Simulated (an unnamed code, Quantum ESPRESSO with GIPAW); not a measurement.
## AlPO4: from the crystal structure to its NMR spectrum

Wanted: NMR shieldings and quadrupolar couplings for each site of AlPO4.

Method: DFT, PBEsol, plane-wave PAW (pslibrary 1.0.0 recipes), scalar-relativistic, GIPAW; a patched development version of the program, in Quantum ESPRESSO with GIPAW 8.0dev (patched build).

## 1. The structure

The structure is trigonal, space group P3_121 (No. 152). Conventional cell: a = 4.927 Å, b = 4.927 Å, c = 10.918 Å, α = 90.00°, β = 90.00°, γ = 120.00°. Nearest to P lie 4 O at 1.54 Å. Al has 4 O at 1.74 to 1.75 Å nearest. Nearest to O lie 1 P at 1.54 Å and 1 Al at 1.74 Å. Nearest to O lie 1 P at 1.54 Å and 1 Al at 1.75 Å. Farther neighbours and most contacts between anions are not listed.

The cell is an entry of the Crystallography Open Database; it need not be the form that is stable at ambient conditions.

This structure had its atoms relaxed beforehand (DFT, PBEsol, plane-wave PAW (pslibrary 1.0.0 recipes), Quantum ESPRESSO with GIPAW), starting from the database entry, since shieldings follow bond lengths closely.

## 2. Ground state

The shielding is a linear response of the occupied states, which this run provides. It is converged far beyond what an energy needs, since the response uses the wavefunctions themselves. No empty states are asked for: the response is solved without them. The mesh has a spacing of 0.50 Å⁻¹ at most. The PAW files were made with ld1.x from the pslibrary 1.0.0 recipes, with GIPAW reconstruction switched on.

The input, run_scf.py:

```python
from ase import Atoms
from ase.calculators.espresso import Espresso, EspressoProfile

atoms = Atoms(
    ['P', 'P', 'P', 'Al', 'Al', 'Al', 'O', 'O', 'O', 'O', 'O', 'O', 'O', 'O', 'O', 'O', 'O', 'O'],
    cell=[
        [4.92700000, 0.00000000, 0.00000000],
        [-2.46350000, 4.26690716, 0.00000000],
        [0.00000000, 0.00000000, 10.91800000],
    ],
    scaled_positions=[
        [0.53826055, 0.53826055, 0.50000000],
        [-0.00000000, 0.46173945, 0.16666667],
        [0.46173945, 0.00000000, 0.83333333],
        [0.53820233, 0.53820233, 0.00000000],
        [-0.00000000, 0.46179767, 0.66666667],
        [0.46179767, -0.00000000, 0.33333333],
        [0.58678710, 0.88693639, 0.93921000],
        [0.11306361, 0.69985071, 0.27254334],
        [0.30014929, 0.41321290, 0.60587667],
        [0.88693639, 0.58678710, 0.06079000],
        [0.69985071, 0.11306361, 0.72745666],
        [0.41321290, 0.30014929, 0.39412333],
        [0.58862770, 0.85446428, 0.45319907],
        [0.14553572, 0.73416341, 0.78653241],
        [0.26583659, 0.41137230, 0.11986574],
        [0.85446428, 0.58862770, 0.54680093],
        [0.73416341, 0.14553572, 0.21346759],
        [0.41137230, 0.26583659, 0.88013426],
    ],
    pbc=True,
)
atoms.calc = Espresso(
    profile=EspressoProfile(command='mpirun -np 8 pw.x -nk 4', pseudo_dir='./'),
    pseudopotentials={
        'P': 'P.pbesol-n-kjpaw_psl.1.0.0-gipaw.UPF',
        'Al': 'Al.pbesol-n-kjpaw_psl.1.0.0-gipaw.UPF',
        'O': 'O.pbesol-n-kjpaw_psl.1.0.0-gipaw.UPF',
    },
    input_data={
        'control': {'calculation': 'scf', 'prefix': 'x', 'outdir': './tmp/'},
        'system': {'ecutwfc': 55, 'ecutrho': 330, 'nbnd': 48},
        'electrons': {'conv_thr': 1.0e-10, 'mixing_beta': 0.7, 'electron_maxstep': 100},
    },
    kpts=(3, 3, 2),
    koffset=(0, 0, 0),
)
print('energy', atoms.get_potential_energy(), 'eV')
```

ASE writes espresso.pwi from it and starts pw.x, whose log goes to espresso.pwo.

On the command line:

```console
$ python run_scf.py
```

Output:

```text
Warning: card &CELL ignored
Warning: card &FCP ignored
Warning: card &RISM ignored

     using ibrav=0 with symmetry is DISCOURAGED, use correct ibrav instead

     bravais-lattice index     =            0
     lattice parameter (alat)  =       9.3107  a.u.
     unit-cell volume          =    1548.9430 (a.u.)^3
     number of atoms/cell      =           18
     number of atomic types    =            3
     number of electrons       =        96.00
     number of Kohn-Sham states=           48
     kinetic-energy cutoff     =      55.0000  Ry
     charge density cutoff     =     330.0000  Ry
     scf convergence threshold =      1.0E-10
     mixing beta               =       0.7000
     number of iterations used =            8  plain     mixing
     Exchange-correlation= SLA-PW-PSX-PSC
                           (   1   4  10   8   0   0   0)
[...]
P                 5.00    30.97376     P ( 1.00)
     Al                3.00    26.98154     Al( 1.00)
     O                 6.00    15.99900     O ( 1.00)

      6 Sym. Ops. (no inversion) found ( 4 have fractional translation)
[...]
number of k points=     6
[...]
Dense  grid:   156743 G-vectors     FFT dimensions: (  54,  54, 120)

     Smooth grid:    85243 G-vectors     FFT dimensions: (  45,  45, 108)

     Check: negative core charge=   -0.000003

     Initial potential from superposition of free atoms

     starting charge      95.9930, renormalised to      96.0000
     Starting wfcs are   72 randomized atomic wfcs

     Self-consistent Calculation

     iteration #  1     ecut=    55.00 Ry     beta= 0.70
     Davidson diagonalization with overlap
     ethr =  1.00E-02,  avg # of iterations =  2.0

     total energy              =    -770.11772058 Ry
     estimated scf accuracy    <       5.72654809 Ry

     iteration #  2     ecut=    55.00 Ry     beta= 0.70
     Davidson diagonalization with overlap
     ethr =  5.97E-03,  avg # of iterations =  7.2

     total energy              =    -773.80420063 Ry
     estimated scf accuracy    <       2.24951398 Ry

     iteration #  3     ecut=    55.00 Ry     beta= 0.70
     Davidson diagonalization with overlap
     ethr =  2.34E-03,  avg # of iterations =  2.5

     total energy              =    -773.78681347 Ry
     estimated scf accuracy    <       0.63817810 Ry

[...]
total energy              =    -774.30288420 Ry
[...]
iteration # 39     ecut=    55.00 Ry     beta= 0.70
     Davidson diagonalization with overlap
     ethr =  1.65E-13,  avg # of iterations =  2.0

     total energy              =    -774.30288420 Ry
     estimated scf accuracy    <          2.3E-10 Ry

     iteration # 40     ecut=    55.00 Ry     beta= 0.70
     Davidson diagonalization with overlap
     ethr =  1.65E-13,  avg # of iterations =  3.7

     End of self-consistent calculation
     [one-electron energies left out]

!    total energy              =    -774.30288420 Ry
     total all-electron energy =     -5305.285709 Ry
     estimated scf accuracy    <          9.9E-11 Ry

     The total energy is the sum of the following terms:
     one-electron contribution =    -213.83865791 Ry
     hartree contribution      =     160.31361755 Ry
     xc contribution           =    -111.32158476 Ry
     ewald contribution        =    -275.86015710 Ry
     one-center paw contrib.   =    -333.59610197 Ry

     convergence has been achieved in  40 iterations
[...]
JOB DONE.
```

Run time: 2.2 min. Hardware: 8 MPI ranks of Arm Neoverse V1, shared host; peak memory 1.5 GiB.

It converged in 40 cycles to an estimated accuracy of 1e-10 Ry, on 6 irreducible k-points.

## 3. GIPAW: job nmr

The job finds the current that a weak uniform field induces (applied as a long wave, q_gipaw) and the field that this current makes at each nucleus. On atoms with p or d valence electrons much of the paramagnetic part arises close to the nucleus, where the PAW partial waves rebuild the true states. pawproj makes the reconstruction use the PAW data sets' own projectors.

The input, nmr.in:

```
&inputgipaw
  job = 'nmr'
  prefix = 'x'
  tmp_dir = './tmp/'
  restart_mode = 'from_scratch'
  verbosity = 'low'
  q_gipaw = 0.01
  spline_ps = .true.
  conv_threshold = 1.0d-11
  use_nmr_macroscopic_shape = .false.
  pawproj(1) = .true.
  pawproj(2) = .true.
  pawproj(3) = .true.
/
```

On the command line:

```console
$ mpirun -np 8 gipaw.x -in nmr.in > nmr.out
```

Output:

```text
[banner, memory and clock lines left out]
[a note of our patched build left out]

     Parallelizing q-star over 1 images

     IMPORTANT: XC functional enforced from input :
     Exchange-correlation= PBESOL
                           (   1   4  10   8   0   0   0)
     Any further DFT definition will be discarded
     Please, verify this is what you really want

     Check: negative core charge=   -0.000003
[...]
WARNING: some symmetry operations do not permute x, y and z, so the susceptibility and the shape term are
     wrong: all shieldings move alike (in wurtzite BN nosym gave 13 and 6 ppm more at 3 and 6 points an axis).
     Run pw.x with nosym, and raise the mesh until the susceptibility stays

     alpha_pv=     40.4893 eV

     spline_ps is .false., expect some extrapolation errors

     q-space interpolation up to    66.00 Rydberg

     GIPAW job: nmr
     NMR macroscopic correction: no
[...]
Computing the magnetic susceptibility     isolve=0    ethr=  0.1000E-10
     Starting from scratch
     k-point #    1 of     6      pool #  1    cpu time:       1.4
[...]
End of magnetic susceptibility calculation

     f-sum rule (1st term):
           -90.8431         -0.0000          0.0000
             0.0000        -90.8431          0.0000
             0.0000         -0.0000        -90.8342

     f-sum rule (2nd term):
            -2.1967          0.0000          0.0000
            -0.0000         -2.1967         -0.0000
             0.0000         -0.0000         -2.1926

     f-sum rule (should be   -93.0218):
           -93.0398         -0.0000          0.0000
             0.0000        -93.0398         -0.0000
             0.0000         -0.0000        -93.0269

[... susceptibilities left out ...]
     Contributions to the NMR chemical shifts: -------------------------------

     Macroscopic shape contribution in ppm:                    0.00
             0.0000          0.0000          0.0000
             0.0000          0.0000          0.0000
             0.0000          0.0000          0.0000

     Core contribution in ppm:

     Atom  1  P   pos: (  0.269130  0.466147  1.107976)  core sigma:         907.87
     Atom  2  P   pos: ( -0.230870  0.399878  0.369325)  core sigma:         907.87
     Atom  3  P   pos: (  0.461739  0.000000  1.846627)  core sigma:         907.87
     Atom  4  Al  pos: (  0.269101  0.466097  0.000000)  core sigma:         765.91
     Atom  5  Al  pos: ( -0.230899  0.399929  1.477302)  core sigma:         765.91
     Atom  6  Al  pos: (  0.461798  0.000000  0.738651)  core sigma:         765.91
     Atom  7  O   pos: (  0.143319  0.768109  2.081245)  core sigma:         270.50
     Atom  8  O   pos: ( -0.236862  0.606088  0.603943)  core sigma:         270.50
     Atom  9  O   pos: (  0.093543  0.357853  1.342594)  core sigma:         270.50
     Atom 10  O   pos: (  0.593543  0.508173  0.134708)  core sigma:         270.50
     Atom 11  O   pos: (  0.643319  0.097916  1.612010)  core sigma:         270.50
     Atom 12  O   pos: (  0.263138  0.259937  0.873359)  core sigma:         270.50
     Atom 13  O   pos: (  0.161396  0.739988  1.004268)  core sigma:         270.50
     Atom 14  O   pos: ( -0.221546  0.635804  1.742919)  core sigma:         270.50
     Atom 15  O   pos: (  0.060150  0.356259  0.265617)  core sigma:         270.50
     Atom 16  O   pos: (  0.560150  0.509767  1.211685)  core sigma:         270.50
     Atom 17  O   pos: (  0.661396  0.126038  0.473034)  core sigma:         270.50
     Atom 18  O   pos: (  0.278454  0.230221  1.950336)  core sigma:         270.50

     Bare contribution in ppm:

     Atom  1  P   pos: (  0.269130  0.466147  1.107976)  bare sigma:         -40.43
[...]
Atom  2  P   pos: ( -0.230870  0.399878  0.369325)  bare sigma:         -40.43
[...]
Atom  3  P   pos: (  0.461739  0.000000  1.846627)  bare sigma:         -40.43
[...]
Atom  4  Al  pos: (  0.269101  0.466097  0.000000)  bare sigma:         -17.87
[...]
Atom  5  Al  pos: ( -0.230899  0.399929  1.477302)  bare sigma:         -17.87
[...]
Atom  6  Al  pos: (  0.461798  0.000000  0.738651)  bare sigma:         -17.87
[...]
Atom  7  O   pos: (  0.143319  0.768109  2.081245)  bare sigma:          49.83
[...]
Atom  8  O   pos: ( -0.236862  0.606088  0.603943)  bare sigma:          49.83
[...]
Atom  9  O   pos: (  0.093543  0.357853  1.342594)  bare sigma:          49.83
[...]
Atom 10  O   pos: (  0.593543  0.508173  0.134708)  bare sigma:          49.83
[...]
Atom 11  O   pos: (  0.643319  0.097916  1.612010)  bare sigma:          49.83
[...]
Atom 12  O   pos: (  0.263138  0.259937  0.873359)  bare sigma:          49.83
[...]
Atom 13  O   pos: (  0.161396  0.739988  1.004268)  bare sigma:          50.41
[...]
Atom 14  O   pos: ( -0.221546  0.635804  1.742919)  bare sigma:          50.41
[...]
Atom 15  O   pos: (  0.060150  0.356259  0.265617)  bare sigma:          50.41
[...]
Atom  7  O   pos: (  0.143319  0.768109  2.081245)  para_oo sigma:          -3.19
[...]
Atom  8  O   pos: ( -0.236862  0.606088  0.603943)  para_oo sigma:          -3.19
[...]
Atom  9  O   pos: (  0.093543  0.357853  1.342594)  para_oo sigma:          -3.19
[...]
Atom 10  O   pos: (  0.593543  0.508173  0.134708)  para_oo sigma:          -3.19
[...]
Atom 11  O   pos: (  0.643319  0.097916  1.612010)  para_oo sigma:          -3.19
[...]
Atom 12  O   pos: (  0.263138  0.259937  0.873359)  para_oo sigma:          -3.19
[...]
Atom 13  O   pos: (  0.161396  0.739988  1.004268)  para_oo sigma:          -3.24
[...]
Atom 14  O   pos: ( -0.221546  0.635804  1.742919)  para_oo sigma:          -3.24
[...]
Atom 15  O   pos: (  0.060150  0.356259  0.265617)  para_oo sigma:          -3.24
[...]
Atom 16  O   pos: (  0.560150  0.509767  1.211685)  para_oo sigma:          -3.24
[...]
Atom 17  O   pos: (  0.661396  0.126038  0.473034)  para_oo sigma:          -3.24
[...]
Atom 18  O   pos: (  0.278454  0.230221  1.950336)  para_oo sigma:          -3.24
[...]
Paramagnetic US L_R Q_R contribution in ppm:

     Atom  1  P   pos: (  0.269130  0.466147  1.107976)  para_lq sigma:          24.03
[...]
Atom  2  P   pos: ( -0.230870  0.399878  0.369325)  para_lq sigma:          24.03
[...]
Atom  3  P   pos: (  0.461739  0.000000  1.846627)  para_lq sigma:          24.03
[...]
Atom  4  Al  pos: (  0.269101  0.466097  0.000000)  para_lq sigma:          -1.39
[...]
Atom  5  Al  pos: ( -0.230899  0.399929  1.477302)  para_lq sigma:          -1.39
[...]
Atom  6  Al  pos: (  0.461798  0.000000  0.738651)  para_lq sigma:          -1.39
[...]
Atom  7  O   pos: (  0.143319  0.768109  2.081245)  para_lq sigma:        -204.04
[...]
Atom  8  O   pos: ( -0.236862  0.606088  0.603943)  para_lq sigma:        -204.04
[...]
Atom  9  O   pos: (  0.093543  0.357853  1.342594)  para_lq sigma:        -204.04
[...]
Atom 10  O   pos: (  0.593543  0.508173  0.134708)  para_lq sigma:        -204.04
[...]
Atom 11  O   pos: (  0.643319  0.097916  1.612010)  para_lq sigma:        -204.04
[...]
Atom 12  O   pos: (  0.263138  0.259937  0.873359)  para_lq sigma:        -204.04
[...]
Atom 13  O   pos: (  0.161396  0.739988  1.004268)  para_lq sigma:        -203.84
[...]
Atom 14  O   pos: ( -0.221546  0.635804  1.742919)  para_lq sigma:        -203.84
[...]
Atom 15  O   pos: (  0.060150  0.356259  0.265617)  para_lq sigma:        -203.84
[...]
Atom 16  O   pos: (  0.560150  0.509767  1.211685)  para_lq sigma:        -203.84
[...]
Atom 17  O   pos: (  0.661396  0.126038  0.473034)  para_lq sigma:        -203.84
[...]
Atom 18  O   pos: (  0.278454  0.230221  1.950336)  para_lq sigma:        -203.84
[...]
Total NMR chemical shifts in ppm: ---------------------------------------
     (adopting the Simpson convention for anisotropy and asymmetry)-----------

     Atom  1  P   pos: (  0.269130  0.466147  1.107976)  Total sigma:         296.41
           297.7371          1.7468        -13.5828
             1.7468        299.7542          7.8420
            14.5812         -8.4184        291.7504

     P       1    anisotropy:     -7.09    eta:    0.8391
[...]
Atom  2  P   pos: ( -0.230870  0.399878  0.369325)  Total sigma:         296.41
[... its tensor is left out ...]
     Atom  3  P   pos: (  0.461739  0.000000  1.846627)  Total sigma:         296.41
[... its tensor is left out ...]
     Atom  4  Al  pos: (  0.269101  0.466097  0.000000)  Total sigma:         506.30
           508.5544         -3.4124         -4.6743
            -3.4124        504.6142          2.6987
            10.3927         -6.0003        505.7444

     Al      4    anisotropy:      8.86    eta:    0.2395
[...]
Atom  5  Al  pos: ( -0.230899  0.399929  1.477302)  Total sigma:         506.30
[... its tensor is left out ...]
     Atom  6  Al  pos: (  0.461798  0.000000  0.738651)  Total sigma:         506.30
[... its tensor is left out ...]
     Atom  7  O   pos: (  0.143319  0.768109  2.081245)  Total sigma:         175.35
           170.1355        -20.0008         32.6488
           -19.1966        164.8913        -24.2390
            34.2576        -23.5638        191.0139

     O       7    anisotropy:     82.30    eta:    0.1023
[...]
Atom  8  O   pos: ( -0.236862  0.606088  0.603943)  Total sigma:         175.35
[... its tensor is left out ...]
     Atom  9  O   pos: (  0.093543  0.357853  1.342594)  Total sigma:         175.35
[... its tensor is left out ...]
     Atom 10  O   pos: (  0.593543  0.508173  0.134708)  Total sigma:         175.35
[... its tensor is left out ...]
     Atom 11  O   pos: (  0.643319  0.097916  1.612010)  Total sigma:         175.35
[... its tensor is left out ...]
     Atom 12  O   pos: (  0.263138  0.259937  0.873359)  Total sigma:         175.35
[... its tensor is left out ...]
     Atom 13  O   pos: (  0.161396  0.739988  1.004268)  Total sigma:         177.28
           158.7159        -29.4047         12.0993
           -27.0276        209.0558        -28.0626
            13.1350        -27.3570        164.0575

     O      13    anisotropy:     86.29    eta:    0.0850
[...]
Atom 14  O   pos: ( -0.221546  0.635804  1.742919)  Total sigma:         177.28
[... its tensor is left out ...]
     Atom 15  O   pos: (  0.060150  0.356259  0.265617)  Total sigma:         177.28
[... its tensor is left out ...]
     Atom 16  O   pos: (  0.560150  0.509767  1.211685)  Total sigma:         177.28
[... its tensor is left out ...]
     Atom 17  O   pos: (  0.661396  0.126038  0.473034)  Total sigma:         177.28
[... its tensor is left out ...]
     Atom 18  O   pos: (  0.278454  0.230221  1.950336)  Total sigma:         177.28
[... its tensor is left out ...]
```

Run time: 8.1 min. Hardware: 8 MPI ranks; peak memory 1.1 GiB; 64 min of CPU time.

The f-sum rule is met to 0.018 of 93.0 (0.02 %). Converged shieldings require that this miss be small, but a small miss does not prove them. gipaw.x warns that with these symmetry operations the susceptibility and the shape term are unreliable; the other terms are not touched.

From the symmetric part of each tensor, with principal values σ11 ≤ σ22 ≤ σ33: σ_iso is their mean, the span is σ33 − σ11 and the skew 3(σ_iso − σ22)/span. (gipaw.x prints an anisotropy in another convention.)

| site | atom no. | atoms in cell | σ_iso (ppm) | span (ppm) | skew |
| --- | --- | --- | --- | --- | --- |
| P | 1 | 3 | 296.4 | 9.1 | -0.13 |
| Al | 4 | 3 | 506.3 | 9.6 | 0.70 |
| O(1) | 7 | 6 | 175.3 | 85.1 | 0.87 |
| O(2) | 13 | 6 | 177.3 | 88.7 | 0.89 |

The macroscopic shape term is switched off. For a spherical sample the valence susceptibility of this run would add about 8 ppm to every site, a rough estimate, since the susceptibility converges slowly and lacks part of the PAW terms, above all in hexagonal and trigonal cells. Differences within the crystal don't depend on it, but shieldings of different compounds can't be compared to better than a few ppm without it.

In this run the largest span is that of O(2) (site symmetry 1), with principal values 146.1, 151.0 and 234.8 ppm.

(Continued in part 2 of 2.)

[Banner, clock, file and message-heading lines were taken out of the pw.x and gipaw.x logs.]

[Logs are printed without paths, hosts, clocks, repeated set-up lines and the standing remarks that a program may print on its own settings, such as how far it seeks lower states.]

[Hosts, paths, dates, database ids (printed as entryN), source tags and the programs' standing remarks are cut or masked in the printed files.]

[Where no reference line passes its bar on scatter, no shift is given, so a measured shift of this compound may stand uncompared.]
